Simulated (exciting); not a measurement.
Consider HfNCl, space group R-3m.

```xyz
6
Lattice="1.7823 1.0290 9.5232 -1.7823 1.0290 9.5232 0.0000 -2.0580 9.5232" Properties=species:S:1:pos:R:3 pbc="T T T"
Hf    0.0000    0.0000    3.4637
Hf    0.0000    0.0000   25.1058
Cl    0.0000    0.0000   11.1821
Cl    0.0000    0.0000   17.3873
N     0.0000    0.0000    5.6156
N     0.0000    0.0000   22.9539
```

Absorber: atom 3, with nearest neighbours 3 Hf at 2.74 Å and 3 N at 3.05 Å (site symmetry 3m). Method: exciting, all-electron LAPW+lo, LDA, exchange and screened direct term (singlet BSE), 2×2×2 shifted k points, 46 conduction bands, |G+q| up to 3 bohr⁻¹ (2.5 in the exchange term), full RPA screening with nempty = 77, Lorentzian half width 0.45 eV.

Q: Predict the Cl L₂,₃ near-edge structure at this level.

Bound core exciton? Yes on this mesh: the first bright state (over 5 % of the brightest) lies at -1.26 eV from the Kohn–Sham onset and at -1.57 eV from the lowest bare transition of its own mesh. Maxima (height): 6.2 eV (0.86), 7.9 eV (0.97), 10.2 eV (1.00), 11.9 eV (0.85), 14.3 eV (0.80), 16.3 eV (0.69) and 17.9 eV (0.66); 1 lower ones aren't listed.

Energy from the Kohn–Sham onset, core level to the lowest empty state found on the meshes used; Im ε in relative units:

| E (eV) | Im ε |
| --- | --- |
| -3.0 | 0.02 |
| -2.5 | 0.03 |
| -2.0 | 0.03 |
| -1.5 | 0.05 |
| -1.0 | 0.07 |
| -0.5 | 0.13 |
| 0.0 | 0.19 |
| 0.5 | 0.24 |
| 1.0 | 0.29 |
| 1.5 | 0.32 |
| 2.0 | 0.31 |
| 2.5 | 0.34 |
| 3.0 | 0.36 |
| 3.5 | 0.32 |
| 4.0 | 0.36 |
| 4.5 | 0.50 |
| 5.0 | 0.58 |
| 5.5 | 0.72 |
| 6.0 | 0.83 |
| 6.5 | 0.83 |
| 7.0 | 0.83 |
| 7.5 | 0.91 |
| 8.0 | 0.96 |
| 8.5 | 0.85 |
| 9.0 | 0.85 |
| 9.5 | 0.88 |
| 10.0 | 0.98 |
| 10.5 | 0.98 |
| 11.0 | 0.86 |
| 11.5 | 0.80 |
| 12.0 | 0.85 |
| 12.5 | 0.83 |
| 13.0 | 0.75 |
| 13.5 | 0.69 |
| 14.0 | 0.73 |
| 14.5 | 0.80 |
| 15.0 | 0.70 |
| 15.5 | 0.66 |
| 16.0 | 0.67 |
| 16.5 | 0.68 |
| 17.0 | 0.64 |
| 17.5 | 0.63 |
| 18.0 | 0.66 |
| 18.5 | 0.66 |
| 19.0 | 0.61 |
| 19.5 | 0.54 |
| 20.0 | 0.52 |
| 20.5 | 0.52 |

With 8 k points the binding energies are rough, and fine structure above the first lines is partly noise of the mesh. The kernel cutoff is low for a compact core orbital, so the effect of exchange is a lower bound. The zero comes from the unshifted 3×3×3 ground-state mesh; it is exact only where the band minimum lies on that mesh. The conduction states carry no spin here, so the exchange coupling to the spinor core hole is only partly held. The Kohn–Sham onset, 186 eV, is no photon energy: the scale needs a rigid shift. No quasiparticle correction widens the gap or stretches the bands. Vibrations and energy-dependent lifetimes are left out. The structure is a Materials Project entry, computed there, and may be a hypothetical form.

Measured cost of this study's runs, whether or not they are used above (exciting, LDA, LAPW, HfNCl, 6 atoms), all on 4 MPI ranks of Intel Xeon at 2.70GHz, shared host:

| run | k-mesh | empty bands | runs | wall time |
| --- | --- | --- | --- | --- |
| SCF | 3×3×3 | – | 2 | 2.7 to 2.9 min each |
| core-level BSE | 2×2×2 | 46 | 1 | 21 min |

Each time is that of one step. Some steps read the files of earlier runs, which need not all be listed here.

[Banner, clock and machine lines of the logs are left out without a mark of their own.]

[Logs are printed without paths, hosts, clocks, repeated set-up lines and the standing remarks that a program may print on its own settings, such as how far it seeks lower states.]

[Hosts, paths, dates, database ids (printed as entryN), source tags and the programs' standing remarks are cut or masked in the printed files.]
